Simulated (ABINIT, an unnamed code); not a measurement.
# Quasiparticle gap of Al3BC (P6_3/mmc) in ABINIT, part 2 of 3

Wanted: ground state, empty states, screening and self-energy for Al3BC (P6_3/mmc).

ABINIT 10.8.3; PBEsol and many-body steps on it, plane waves. Known limits of the many-body steps: not at the basis limit; coarse k mesh.

So far. Step 2 (Ground state): The gap is indirect, with the least direct gap 1.24 eV higher.

## 3. Bands along the symmetry lines

Level of this step: DFT, PBEsol, plane waves, norm-conserving pseudopotentials (ABINIT).

Levels along a band path, at the cheap level, show where the edges lie and whether the meshes to come will hold them.

run.abi

```
acell 3*1.0 Angstrom
rprim 
  3.481176662135 0.000000000017 0.000000000000
  -1.740588331082 3.014787424462 0.000000000000
  0.000000000000 0.000000000000 11.468372060000
ntypat 3
znucl 13 5 6
natom 10
typat 1 1 1 1 1 1 2 2 3 3
xred 
  0.666666666667 0.333333333333 0.924244960000
  0.333333333333 0.666666666667 0.075755040000
  0.333333333333 0.666666666667 0.424244960000
  0.666666666667 0.333333333333 0.575755040000
  0.000000000000 0.000000000000 0.750000000000
  0.000000000000 0.000000000000 0.250000000000
  0.000000000000 0.000000000000 0.000000000000
  0.000000000000 0.000000000000 0.500000000000
  0.333333333333 0.666666666667 0.250000000000
  0.666666666667 0.333333333333 0.750000000000
pp_dirpath "pseudos"
pseudos "Al.upf, B.upf, C.upf"
ecut 37
iscf -2
irdden 1
kptopt 0
nkpt 39
kpt 
  0.00000000 0.00000000 0.00000000
  0.12500000 0.00000000 0.00000000
  0.25000000 0.00000000 0.00000000
  0.37500000 0.00000000 0.00000000
  0.50000000 0.00000000 0.00000000
  0.45833333 0.08333333 0.00000000
  0.41666666 0.16666666 0.00000000
  0.37500000 0.25000000 0.00000000
  0.33333333 0.33333333 0.00000000
  0.25000000 0.25000000 0.00000000
  0.16666666 0.16666666 0.00000000
  0.08333333 0.08333333 0.00000000
  0.00000000 0.00000000 0.00000000
  0.00000000 0.00000000 0.12500000
  0.00000000 0.00000000 0.25000000
  0.00000000 0.00000000 0.37500000
  0.00000000 0.00000000 0.50000000
  0.12500000 0.00000000 0.50000000
  0.25000000 0.00000000 0.50000000
  0.37500000 0.00000000 0.50000000
  0.50000000 0.00000000 0.50000000
  0.45833333 0.08333333 0.50000000
  0.41666666 0.16666666 0.50000000
  0.37500000 0.25000000 0.50000000
  0.33333333 0.33333333 0.50000000
  0.25000000 0.25000000 0.50000000
  0.16666666 0.16666666 0.50000000
  0.08333333 0.08333333 0.50000000
  0.00000000 0.00000000 0.50000000
  0.50000000 0.00000000 0.50000000
  0.50000000 0.00000000 0.37500000
  0.50000000 0.00000000 0.25000000
  0.50000000 0.00000000 0.12500000
  0.50000000 -0.00000000 0.00000000
  0.33333333 0.33333333 0.50000000
  0.33333333 0.33333333 0.37500000
  0.33333333 0.33333333 0.25000000
  0.33333333 0.33333333 0.12500000
  0.33333333 0.33333333 0.00000000
istwfk *1
nband 23
nbdbuf 2
tolwfr 1e-08
nstep 40
prtwf 0
prtvol 0
indata_prefix "in"
outdata_prefix "out"
tmpdata_prefix "tmp"
```

Command:

```bash
OMP_NUM_THREADS=1 mpirun -n 4 abinit run.abi > log
```

Numbers of over 12 decimals in the logs are rounded to 6 here.

Output:

```text
.Version 10.8.3 of ABINIT. v10.8.2 released Aug 2026.

 Symmetries : space group P6_3/m m c (#194); Bravais hP (primitive hexag.)
[... echo of the input left out ...]
== DATASET  1 ==================================================================
-   mpi_nproc: 4, omp_nthreads: 1 (-1 if OMP is not activated)

--- !DatasetInfo
iteration_state: {dtset: 1, }
dimensions: {natom: 10, nkpt: 39, mband: 23, nsppol: 1, nspinor: 1, nspden: 1, mpw: 8811, }
cutoff_energies: {ecut:  37.0, pawecutdg:  -1.0, }
electrons: {nelect:   3.20000000E+01, charge:   0.00000000E+00, occopt:   1.00000000E+00, tsmear:   1.00000000E-02, }

 Real(R)+Recip(G) space primitive vectors, cartesian coordinates (Bohr,Bohr^-1):
 R(1)=  6.5784705  0.0000000  0.0000000  G(1)=  0.1520110  0.0877636  0.0000000
 R(2)= -3.2892352  5.6971226  0.0000000  G(2)=  0.0000000  0.1755272  0.0000000
 R(3)=  0.0000000  0.0000000 21.6720823  G(3)=  0.0000000  0.0000000  0.0461423
 Unit cell volume ucvol=  8.1223394E+02 bohr^3
 Angles (23,13,12)=  9.00000000E+01  9.00000000E+01  1.20000000E+02 degrees

 getcut: wavevector=  0.0000  0.0000  0.0000  ngfft=  40  40 120
         ecut(hartree)=     37.000   => boxcut(ratio)=   2.02216

--- Pseudopotential description ------------------------------------------------
- Al Generated using ONCVPSP code by D. R. Hamann
- 13.00000   3.00000  180301                  znucl, zion, pspdat
12 -116133 2 -1 1876                          pspcod,pspxc,lmax,lloc,mmax
     nproj     2     2     2
  pspatm : epsatm=    0.68509285
         --- l  ekb(1:nproj) -->
             0    5.834965    0.726662
             1    6.225605    0.924840
             2   -2.432733   -0.548689
 pspatm: atomic psp has been read  and splines computed

- B Generated using ONCVPSP code by D. R. Hamann
-  5.00000   3.00000  180301                  znucl, zion, pspdat
12 -116133 1 -1 1534                          pspcod,pspxc,lmax,lloc,mmax
     nproj     2     2     0
  pspatm : epsatm=    3.20154509
         --- l  ekb(1:nproj) -->
[...]
pspatm: atomic psp has been read  and splines computed

- C Generated using ONCVPSP code by D. R. Hamann
-  6.00000   4.00000  180301                  znucl, zion, pspdat
12 -116133 1 -1 1248                          pspcod,pspxc,lmax,lloc,mmax
     nproj     2     2     0
  pspatm : epsatm=    4.34909242
         --- l  ekb(1:nproj) -->
[...]
pspatm: atomic psp has been read  and splines computed

--------------------------------------------------------------------------------

================================================================================
 prteigrs : about to open file out_EIG
 Non-SCF case, kpt    1 (  0.00000  0.00000  0.00000), residuals and eigenvalues=
  2.75E-09  6.88E-09  3.36E-09  4.89E-09  5.59E-09  5.11E-09  8.86E-09  4.03E-09
  6.76E-09  6.03E-09  6.38E-09  3.15E-09  3.85E-09  7.78E-09  4.43E-09  9.31E-09
[...]
--- !ResultsGS
iteration_state: {dtset: 1, }
comment   : Summary of ground state results
lattice_vectors:
- [  6.5784705,   0.0000000,   0.0000000, ]
- [ -3.2892352,   5.6971226,   0.0000000, ]
- [  0.0000000,   0.0000000,  21.6720823, ]
lattice_lengths: [   6.57847,    6.57847,   21.67208, ]
lattice_angles: [ 90.000,  90.000, 120.000, ] # degrees, (23, 13, 12)
lattice_volume:   8.1223394E+02
convergence: {deltae:  0.000E+00, res2:  0.000E+00, residm:  9.973E-09, diffor:  0.000E+00, }
etotal    :  -3.18361975E+01
entropy   :   0.00000000E+00
fermie    :   2.93545183E-01
cartesian_stress_tensor: null
pressure_GPa: null
xred      :
- [  6.6667E-01,   3.3333E-01,   9.2424E-01, Al]
- [  3.3333E-01,   6.6667E-01,   7.5755E-02, Al]
- [  3.3333E-01,   6.6667E-01,   4.2424E-01, Al]
- [  6.6667E-01,   3.3333E-01,   5.7576E-01, Al]
- [  0.0000E+00,   0.0000E+00,   7.5000E-01, Al]
- [  0.0000E+00,   0.0000E+00,   2.5000E-01, Al]
- [  0.0000E+00,   0.0000E+00,   0.0000E+00,  B]
- [  0.0000E+00,   0.0000E+00,   5.0000E-01,  B]
- [  3.3333E-01,   6.6667E-01,   2.5000E-01,  C]
- [  6.6667E-01,   3.3333E-01,   7.5000E-01,  C]
cartesian_forces: null
force_length_stats: {min: null, max: null, mean: null, }

 Integrated electronic density in atomic spheres:
 ------------------------------------------------
 Atom  Sphere_radius  Integrated_density
[...]
================================================================================

 ----iterations are completed or convergence reached----

 Mean square residual over all n,k,spin=   59.307E-10; max=  99.732E-10
 reduced coordinates (array xred) for   10 atoms
[...]
0.333333333333      0.666666666667      0.250000000000
       0.666666666667      0.333333333333      0.750000000000

 cartesian coordinates (angstrom) at end:
    1      1.740588     1.004929    10.599585
    2     -9.67e-12     2.009858     0.868787
    3     -9.67e-12     2.009858     4.865399
[...]
9     -9.67e-12     2.009858     2.867093
   10      1.740588     1.004929     8.601279
 length scales=  1.889726125908  1.889726125908  1.889726125908 bohr
              =  1.000000000000  1.000000000000  1.000000000000 angstroms
 prteigrs : about to open file out_EIG
 Eigenvalues (hartree) for nkpt=  39  k points:
 kpt#   1, nband= 23, wtk=  1.00000, kpt=  0.0000  0.0000  0.0000 (reduced coord)
[...]
kpt#   2, nband= 23, wtk=  1.00000, kpt=  0.1250  0.0000  0.0000 (reduced coord)
[...]
kpt#   3, nband= 23, wtk=  1.00000, kpt=  0.2500  0.0000  0.0000 (reduced coord)
[...]
kpt#  38, nband= 23, wtk=  1.00000, kpt=  0.3333  0.3333  0.1250 (reduced coord)
[...]
0.35295    0.35295    0.37651    0.40557    0.40557    0.48525    0.52171
 kpt#  39, nband= 23, wtk=  1.00000, kpt=  0.3333  0.3333  0.0000 (reduced coord)
  -0.12721   -0.12721   -0.00635    0.01561    0.04617    0.05155    0.05155    0.05891
   0.05891    0.10899    0.12225    0.12225    0.14720    0.14720    0.17543    0.27285
   0.35807    0.35807    0.37094    0.39883    0.39883    0.49253    0.52870

== END DATASET(S) ==============================================================
================================================================================

 -outvars: echo values of variables after computation  --------
            nband          23
             nkpt          39
          spgroup         194
 [... the other variables as echoed above ...]

 Calculation completed.
```

This step gave:

```yaml
gap: 0.3706 eV
k_of_the_valence_top: 0, 0, 0
k_of_the_conduction_bottom: 0.5, 0, 0
least_direct_gap: 1.610 eV
```

The gap is 0.371 eV, as in the run before at this level.

The electronic bands at the labelled points (eV, zero at the top of the highest filled band):

```
    point  band 13  band 14  band 15  band 16  band 17  band 18  band 19  band 20
        Γ    -0.13    -0.13     0.00     0.00     1.61     3.47     3.89     3.89
  halfway    -2.34    -1.41    -1.19    -0.89     1.69     2.49     2.51     3.20
        M    -2.39    -2.17    -1.49    -1.32     0.37     0.72     1.50     2.15
  halfway    -3.67    -2.90    -2.60    -0.90     1.08     1.63     2.52     2.93
        K    -3.98    -3.98    -3.21    -0.56     1.76     1.76     2.11     2.86
  halfway    -2.54    -2.27    -1.96    -1.18     2.27     2.97     3.30     3.48
        Γ    -0.13    -0.13     0.00     0.00     1.61     3.47     3.89     3.89
  halfway    -0.11    -0.11    -0.02    -0.02     1.95     3.12     3.94     3.94
        A    -0.07    -0.07    -0.07    -0.07     2.55     2.55     4.05     4.05
  halfway    -1.60    -1.60    -1.14    -1.14     2.05     2.05     2.74     2.74
        L    -2.41    -2.41    -1.81    -1.81     0.86     0.86     2.17     2.17
  halfway    -3.24    -3.24    -2.05    -2.05     1.66     1.66     2.83     2.83
        H    -3.53    -3.53    -1.94    -1.94     1.10     1.10     3.70     3.70
  halfway    -2.46    -2.46    -1.40    -1.40     2.73     2.73     3.24     3.24
        A    -0.07    -0.07    -0.07    -0.07     2.55     2.55     4.05     4.05
jump to L    -2.41    -2.41    -1.81    -1.81     0.86     0.86     2.17     2.17
  halfway    -2.52    -2.05    -1.76    -1.58     0.53     1.09     1.42     2.34
        M    -2.39    -2.17    -1.49    -1.32     0.37     0.72     1.50     2.15
jump to H    -3.53    -3.53    -1.94    -1.94     1.10     1.10     3.70     3.70
  halfway    -3.72    -3.72    -2.79    -1.04     1.37     1.37     2.64     3.42
        K    -3.98    -3.98    -3.21    -0.56     1.76     1.76     2.11     2.86
```

## 4. Empty states on the mesh, 3×3×1 mesh, 231 bands

The sums over transitions need many empty states on a uniform mesh; this step solves for them.

run.abi

```
acell 3*1.0 Angstrom
rprim 
  3.481176662135 0.000000000017 0.000000000000
  -1.740588331082 3.014787424462 0.000000000000
  0.000000000000 0.000000000000 11.468372060000
ntypat 3
znucl 13 5 6
natom 10
typat 1 1 1 1 1 1 2 2 3 3
xred 
  0.666666666667 0.333333333333 0.924244960000
  0.333333333333 0.666666666667 0.075755040000
  0.333333333333 0.666666666667 0.424244960000
  0.666666666667 0.333333333333 0.575755040000
  0.000000000000 0.000000000000 0.750000000000
  0.000000000000 0.000000000000 0.250000000000
  0.000000000000 0.000000000000 0.000000000000
  0.000000000000 0.000000000000 0.500000000000
  0.333333333333 0.666666666667 0.250000000000
  0.666666666667 0.333333333333 0.750000000000
pp_dirpath "pseudos"
pseudos "Al.upf, B.upf, C.upf"
ecut 37
ngkpt 3 3 1
nshiftk 1
shiftk 0 0 0
kptopt 1
chksymbreak 0
iscf -2
irdden 1
istwfk *1
nband 231
nbdbuf 20
tolwfr 1e-09
nstep 60
prtvol 0
indata_prefix "in"
outdata_prefix "out"
tmpdata_prefix "tmp"
```

Output:

```text
.Version 10.8.3 of ABINIT. v10.8.2 released Aug 2026.

 Symmetries : space group P6_3/m m c (#194); Bravais hP (primitive hexag.)
[... echo of the input left out ...]
== DATASET  1 ==================================================================
-   mpi_nproc: 4, omp_nthreads: 1 (-1 if OMP is not activated)
-    --> not optimal distribution: autoparal keyword recommended in input file <--

--- !DatasetInfo
iteration_state: {dtset: 1, }
dimensions: {natom: 10, nkpt: 3, mband: 231, nsppol: 1, nspinor: 1, nspden: 1, mpw: 8811, }
cutoff_energies: {ecut:  37.0, pawecutdg:  -1.0, }
electrons: {nelect:   3.20000000E+01, charge:   0.00000000E+00, occopt:   1.00000000E+00, tsmear:   1.00000000E-02, }

 Real(R)+Recip(G) space primitive vectors, cartesian coordinates (Bohr,Bohr^-1):
 R(1)=  6.5784705  0.0000000  0.0000000  G(1)=  0.1520110  0.0877636  0.0000000
 R(2)= -3.2892352  5.6971226  0.0000000  G(2)=  0.0000000  0.1755272  0.0000000
 R(3)=  0.0000000  0.0000000 21.6720823  G(3)=  0.0000000  0.0000000  0.0461423
 Unit cell volume ucvol=  8.1223394E+02 bohr^3
 Angles (23,13,12)=  9.00000000E+01  9.00000000E+01  1.20000000E+02 degrees

 getcut: wavevector=  0.0000  0.0000  0.0000  ngfft=  40  40 120
         ecut(hartree)=     37.000   => boxcut(ratio)=   2.02216

--- Pseudopotential description ------------------------------------------------
- Al Generated using ONCVPSP code by D. R. Hamann
- 13.00000   3.00000  180301                  znucl, zion, pspdat
12 -116133 2 -1 1876                          pspcod,pspxc,lmax,lloc,mmax
     nproj     2     2     2
  pspatm : epsatm=    0.68509285
         --- l  ekb(1:nproj) -->
             0    5.834965    0.726662
             1    6.225605    0.924840
             2   -2.432733   -0.548689
 pspatm: atomic psp has been read  and splines computed

- B Generated using ONCVPSP code by D. R. Hamann
-  5.00000   3.00000  180301                  znucl, zion, pspdat
12 -116133 1 -1 1534                          pspcod,pspxc,lmax,lloc,mmax
     nproj     2     2     0
  pspatm : epsatm=    3.20154509
         --- l  ekb(1:nproj) -->
[...]
pspatm: atomic psp has been read  and splines computed

- C Generated using ONCVPSP code by D. R. Hamann
-  6.00000   4.00000  180301                  znucl, zion, pspdat
12 -116133 1 -1 1248                          pspcod,pspxc,lmax,lloc,mmax
     nproj     2     2     0
  pspatm : epsatm=    4.34909242
         --- l  ekb(1:nproj) -->
[...]
pspatm: atomic psp has been read  and splines computed

--------------------------------------------------------------------------------

================================================================================
 prteigrs : about to open file out_EIG
 Non-SCF case, kpt    1 (  0.00000  0.00000  0.00000), residuals and eigenvalues=
  2.52E-10  2.79E-10  2.88E-10  2.29E-10  1.63E-10  3.47E-10  1.18E-10  1.26E-10
[...]
1.4653E-01  2.1120E-01  2.1120E-01  2.1288E-01  2.1288E-01  2.7080E-01
  2.8866E-01  2.8866E-01  2.9355E-01  2.9355E-01  3.5271E-01  4.2115E-01
[...]
2.7748E+00  2.7941E+00  2.8241E+00  2.8241E+00  2.8281E+00  2.8381E+00
  2.8527E+00  2.8527E+00  2.8534E+00  2.8534E+00  2.9224E+00  2.9225E+00
[...]
prteigrs : prtvol=0 or 1, do not print more k-points.

--- !ResultsGS
iteration_state: {dtset: 1, }
comment   : Summary of ground state results
lattice_vectors:
- [  6.5784705,   0.0000000,   0.0000000, ]
- [ -3.2892352,   5.6971226,   0.0000000, ]
- [  0.0000000,   0.0000000,  21.6720823, ]
lattice_lengths: [   6.57847,    6.57847,   21.67208, ]
lattice_angles: [ 90.000,  90.000, 120.000, ] # degrees, (23, 13, 12)
lattice_volume:   8.1223394E+02
convergence: {deltae:  0.000E+00, res2:  0.000E+00, residm:  9.974E-10, diffor:  0.000E+00, }
etotal    :  -3.18361975E+01
entropy   :   0.00000000E+00
fermie    :   2.93545183E-01
cartesian_stress_tensor: null
pressure_GPa: null
xred      :
- [  6.6667E-01,   3.3333E-01,   9.2424E-01, Al]
- [  3.3333E-01,   6.6667E-01,   7.5755E-02, Al]
- [  3.3333E-01,   6.6667E-01,   4.2424E-01, Al]
- [  6.6667E-01,   3.3333E-01,   5.7576E-01, Al]
- [  0.0000E+00,   0.0000E+00,   7.5000E-01, Al]
- [  0.0000E+00,   0.0000E+00,   2.5000E-01, Al]
- [  0.0000E+00,   0.0000E+00,   0.0000E+00,  B]
- [  0.0000E+00,   0.0000E+00,   5.0000E-01,  B]
- [  3.3333E-01,   6.6667E-01,   2.5000E-01,  C]
- [  6.6667E-01,   3.3333E-01,   7.5000E-01,  C]
cartesian_forces: null
force_length_stats: {min: null, max: null, mean: null, }

 Integrated electronic density in atomic spheres:
 ------------------------------------------------
 Atom  Sphere_radius  Integrated_density
[...]
================================================================================

 ----iterations are completed or convergence reached----

 Mean square residual over all n,k,spin=   43.474E-11; max=  99.739E-11
 reduced coordinates (array xred) for   10 atoms
[...]
0.333333333333      0.666666666667      0.250000000000
       0.666666666667      0.333333333333      0.750000000000

 cartesian coordinates (angstrom) at end:
    1      1.740588     1.004929    10.599585
    2     -9.67e-12     2.009858     0.868787
    3     -9.67e-12     2.009858     4.865399
[...]
9     -9.67e-12     2.009858     2.867093
   10      1.740588     1.004929     8.601279
 length scales=  1.889726125908  1.889726125908  1.889726125908 bohr
              =  1.000000000000  1.000000000000  1.000000000000 angstroms
 prteigrs : about to open file out_EIG
 Eigenvalues (hartree) for nkpt=   3  k points:
 kpt#   1, nband=231, wtk=  0.11111, kpt=  0.0000  0.0000  0.0000 (reduced coord)
[...]
2.62957    2.63469    2.65978    2.65978    2.66666    2.67212    2.68530    2.68530
   2.77483    2.79407    2.82412    2.82413    2.82808    2.83812    2.85269    2.85271
   2.85340    2.85342    2.92239    2.92251    2.92286    2.93537    2.94214
 prteigrs : prtvol=0 or 1, do not print more k-points.

== END DATASET(S) ==============================================================
================================================================================

 -outvars: echo values of variables after computation  --------
            nband         231
             nkpt           3
          spgroup         194
 [... the other variables as echoed above ...]

 Calculation completed.
```

This step gave:

| Property | Result |
| --- | --- |
| gap | 1.055 eV |
| k of the valence top | 0, 0, 0 |
| k of the conduction bottom | 0.3333, 0, 0 |
| least direct gap | 1.610 eV |
| k points computed | 3 |
| lowest point of the top converged band, above the valence top | 64.3884 eV |

On this mesh the gap is 1.055 eV. The earlier step found 0.371 eV, so this mesh misses an edge.

[end of part 2 of 3]

[Paths, hosts, dates, memory and timing lines, banners, echoed tables and standing remarks are left out of the program output.]

[Logs are printed without paths, hosts, clocks, repeated set-up lines and the standing remarks that a program may print on its own settings, such as how far it seeks lower states.]

[Runs of the session that timed out or met a known fault of the program may be left out.]

[Hosts, paths, dates, database ids (printed as entryN), source tags and the programs' standing remarks are cut or masked in the printed files.]

[G0W0 gaps are taken among the corrected bands and points alone; a level outside them can change the order at an edge.]

[Where the unnamed code stands beside ABINIT at settings called matched, ABINIT's density can come from a denser mesh and the files from another edition; pairs whose starting gaps differed by over 0.03 eV were left out, so agreement reads better than it is.]
